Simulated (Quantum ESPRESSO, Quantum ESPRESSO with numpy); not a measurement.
# Carriers in BeSe, part 4 of 4

Wanted: the gap, valleys, effective masses and constant-relaxation-time transport of BeSe.

Quantum ESPRESSO 7.5; DFT PBE, scalar-relativistic, plane waves, PseudoDojo norm-conserving pseudopotentials, table sr-pbe-0.4.1-standard.

So far, gap on the ground-state mesh (eV): step 2 (a first look on a coarse mesh) 2.53; step 3 (ground state) 2.54.

The database entry behind the starting cell differs from later determinations by our own check (about 1.3 % short), so it need not match the best structure at ambient conditions.

## 6. Boltzmann transport at constant relaxation time

The bands are interpolated by star functions and summed on a fine mesh. With rigid bands and one relaxation time τ, the Seebeck coefficient is free of τ and the conductivities scale with it.

This step: DFT PBE, scalar-relativistic, plane waves, PseudoDojo norm-conserving pseudopotentials, table sr-pbe-0.4.1-standard (Quantum ESPRESSO with numpy post-processing).

Numbers from this step:

```
hole density-of-states mass at 300 K     : 1.64 m_e, all valleys
electron density-of-states mass at 300 K : 0.814 m_e, all valleys; rough where light
gap used                                 : 2.536 eV
```

Rigid bands, constant relaxation time; rows that the mesh does not resolve are left out; x, y and z agree. Transport, by row, the first 40 of 48 rows:

```tsv
T (K)	doping (cm^-3, + holes)	mu - E_VBM (eV)	S x (uV/K)	sigma/tau x (1/(Ω m s))	kappa_e/tau x (W/(m K s))	S² sigma/tau x (W/(m K² s))	R_H, B along z (cm³/C)	Lorenz number (1e-8 V²/K²)	conductivity mass (m_e)	minority/majority carriers	mean S with tau ~ 1/DOS (uV/K)
300	-1.00e21	2.945	-25.9	6.78e19	4.91e14	4.55e10	-0.00543	2.41	0.416	1.80e-51	-12.1
300	-3.00e20	2.727	-55.6	2.24e19	1.56e14	6.95e10	-0.0188	2.31	0.377	2.80e-47	-34
300	-1.00e20	2.625	-104.7	7.80e18	5.03e13	8.55e10	-0.0567	2.15	0.361	4.20e-45	-72.4
300	-3.00e19	2.563	-183.6	2.40e18	1.42e13	8.10e10	-0.189	1.98	0.352	1.50e-43	-142
300	-1.00e19	2.526	-269.8	8.09e17	4.60e12	5.89e10	-0.568	1.9	0.348	2.00e-42	-225
300	-3.00e18	2.491	-370.5	2.44e17	1.36e12	3.34e10	-1.89	1.86	0.347	2.50e-41	-324.4
300	-1.00e18	2.462	-464.2	8.13e16	4.52e11	1.75e10	-5.68	1.85	0.347	2.30e-40	-417.8
300	-1.00e17	2.402	-662.3	8.13e15	4.51e10	3.57e9	-56.8	1.85	0.347	2.40e-38	-615.7
300	1.00e17	0.162	773.9	5.67e15	2.95e10	3.40e9	55.3	1.74	0.497	2.40e-38	715.3
300	1.00e18	0.1023	575.5	5.67e16	2.95e11	1.88e10	5.53	1.74	0.497	2.40e-40	517.3
300	3.00e18	0.0736	481.1	1.70e17	8.87e11	3.94e10	1.84	1.74	0.497	2.60e-41	423.5
300	1.00e19	0.0415	378.1	5.68e17	2.96e12	8.12e10	0.549	1.74	0.496	2.30e-42	322.7
300	3.00e19	0.0104	285.3	1.71e18	8.92e12	1.39e11	0.181	1.74	0.495	2.30e-43	235.9
300	1.00e20	-0.0299	186.8	5.68e18	3.06e13	1.98e11	0.0527	1.8	0.496	1.40e-44	151.3
300	3.00e20	-0.084	106.1	1.66e19	1.01e14	1.87e11	0.0168	2.03	0.51	5.90e-46	80
300	1.00e21	-0.1969	51.1	5.07e19	3.53e14	1.32e11	0.00482	2.32	0.556	2.20e-48	31.2
600	-1.00e21	2.938	-51.8	6.72e19	9.41e14	1.81e11	-0.00541	2.33	0.419	3.50e-26	-25.3
600	-3.00e20	2.715	-103.8	2.21e19	2.82e14	2.38e11	-0.0187	2.12	0.382	8.70e-24	-68.5
600	-1.00e20	2.601	-175.1	7.62e18	9.03e13	2.34e11	-0.0565	1.97	0.37	2.40e-22	-131.9
600	-3.00e19	2.517	-268.5	2.32e18	2.64e13	1.67e11	-0.189	1.89	0.364	4.00e-21	-220.9
600	-1.00e19	2.453	-359.9	7.78e17	8.71e12	1.01e11	-0.567	1.86	0.362	4.10e-20	-310.8
600	-3.00e18	2.389	-462.5	2.34e17	2.60e12	5.00e10	-1.89	1.85	0.361	4.80e-19	-412.9
600	-1.00e18	2.331	-556.9	7.80e16	8.66e11	2.42e10	-5.67	1.85	0.361	4.40e-18	-507.1
600	-1.00e17	2.212	-755.1	7.80e15	8.66e10	4.45e9	-56.7	1.85	0.361	4.40e-16	-705.3
600	1.00e17	0.3834	855.1	5.44e15	5.60e10	3.98e9	51.4	1.72	0.517	4.40e-16	810.8
600	1.00e18	0.2643	656.7	5.44e16	5.61e11	2.35e10	5.14	1.72	0.518	4.40e-18	612.5
600	3.00e18	0.2073	562.1	1.63e17	1.68e12	5.16e10	1.71	1.72	0.518	4.90e-19	518
600	1.00e19	0.1443	458.6	5.44e17	5.62e12	1.14e11	0.513	1.72	0.518	4.30e-20	414.8
600	3.00e19	0.0855	364.5	1.63e18	1.69e13	2.17e11	0.171	1.73	0.519	4.60e-21	321.7
600	1.00e20	0.0164	263.1	5.40e18	5.75e13	3.74e11	0.0507	1.78	0.522	3.60e-22	222.7
600	3.00e20	-0.0597	175.5	1.59e19	1.80e14	4.89e11	0.0166	1.89	0.533	2.80e-23	138.4
600	1.00e21	-0.1863	96.6	4.98e19	6.32e14	4.65e11	0.00485	2.12	0.566	7.20e-25	65.2
900	-1.00e21	2.927	-77	6.64e19	1.34e15	3.93e11	-0.00536	2.25	0.425	1.30e-17	-40.5
900	-3.00e20	2.694	-142.9	2.16e19	3.94e14	4.42e11	-0.0186	2.02	0.391	8.70e-16	-99.3
900	-1.00e20	2.561	-223	7.42e18	1.28e14	3.69e11	-0.0562	1.91	0.38	1.40e-14	-174.6
900	-3.00e19	2.45	-321	2.25e18	3.77e13	2.32e11	-0.188	1.86	0.376	2.00e-13	-270.1
900	-1.00e19	2.36	-413.9	7.53e17	1.25e13	1.29e11	-0.564	1.85	0.374	1.90e-12	-362.2
900	-3.00e18	2.265	-517	2.26e17	3.75e12	6.05e10	-1.88	1.84	0.374	2.20e-11	-465.1
900	-1.00e18	2.179	-611.5	7.54e16	1.25e12	2.82e10	-5.64	1.84	0.374	2.00e-10	-559.5
900	-1.00e17	2	-809.8	7.54e15	1.25e11	4.95e9	-56.4	1.84	0.374	2.00e-8	-757.8
```

Mean of the diagonal. Table of Seebeck coefficient by p-type doping:

```tsv
p-type doping (cm^-3)	300 K (μV/K)	600 K (μV/K)	900 K (μV/K)
1.0e17	774	855	905
1.0e18	576	657	707
3.0e18	481	562	612
1.0e19	378	459	509
3.0e19	285	364	414
1.0e20	187	263	312
3.0e20	106	176	222
1.0e21	51.1	96.6	134
```

The density of states by energy, zero at the valence-band maximum; read off at these points:

```tsv
energy (eV)	density of states (states/eV/cell)
-1.40	1.38
-1.20	1.34
-1.14	1.36
-1.00	0.888
-0.80	0.654
-0.60	0.513
-0.40	0.416
-0.20	0.254
0.00	0.013
0.20	0
0.40	0
0.60	0
0.80	0
1.00	0
1.20	0
1.40	0
1.60	0
1.80	0
2.00	0
2.20	0
2.40	0
2.60	0.04
2.80	0.100
3.00	0.147
3.20	0.204
3.40	0.274
3.60	0.325
3.80	0.408
4.00	0.508
```

Settings: bands on 22×22×22 points, 2036 star functions (5 a point), sums on 120×120×120; no shift of the gap.

The thermal density-of-states mass of electrons, 0.81 mₑ, agrees with 0.80 mₑ from the curvature and the valley count.

## 7. Outcome

| Quantity | Value |
| --- | --- |
| gap | 2.536 eV, indirect |
| valence-band maximum | Γ |
| conduction-band minimum | X |
| electron masses (mₑ) | 0.26, 0.26, 0.856 |
| electron valleys | 3 |
| hole masses along [100], from the top branch down (mₑ) | 0.447, 0.447, 0.245 |
| hole masses along [111], from the top branch down (mₑ) | 1.07, 1.07, 0.15 |
| Seebeck coefficient at 300 K, n-type 1e19 cm⁻³ (x, y, z) | -270, -270, -270 µV/K |
| Seebeck coefficient at 300 K, p-type 1e19 cm⁻³ (x, y, z) | 378, 378, 378 µV/K |

In words: BeSe has an indirect gap of 2.54 eV at this level, from Γ to X, with conductivity masses of 0.34 mₑ (from the curvature) for electrons and 0.50 mₑ (thermal average) for holes. The conduction valley is strongly anisotropic: its heaviest mass is 3.3 times its lightest. The valence top is 3-fold degenerate, so holes have several branches whose masses depend on direction. Spin–orbit coupling, left out here, would split a branch off, which lowers the hole density of states and the p-type Seebeck coefficient. At 1e20 cm⁻³ and 300 K the power factor over τ is larger for holes, by a factor of 2.3; equal relaxation times are assumed, which favours heavy bands. Between 1e17 and 1e18 cm⁻³ the Seebeck coefficient of holes falls by 198 µV/K, the (k/e) ln 10 = 198 µV/K a decade of a non-degenerate gas. Semilocal functionals usually give gaps that are too small, and light masses that are too light along with them. Spin–orbit coupling is left out, which can shift and split bands of the heavier elements.

Wall times in the study that this comes from, which may hold more runs than are used here (Quantum ESPRESSO's pw.x, PBE, BeSe, 2 atoms, cutoff 88 Ry), all on 4 MPI ranks of Arm Neoverse V1, shared host:

| run | k-mesh | dense mesh | wall time |
| --- | --- | --- | --- |
| SCF | 6×6×6 | – | 3.3 s |
| SCF | 8×8×8 | – | 7.7 s |
| states at fixed density | 22×22×22 | 22×22×22 | 52 s |
| bands at fixed density | – | – | 17 s |

Each time is that of one step. Some steps read the files of earlier runs, which need not all be listed here.

[Launcher and loader lines and one remark on files are left out of these logs.]

[Logs are printed without paths, hosts, clocks, repeated set-up lines and the standing remarks that a program may print on its own settings, such as how far it seeks lower states.]

[Hosts, paths, dates, database ids (printed as entryN), source tags and the programs' standing remarks are cut or masked in the printed files.]
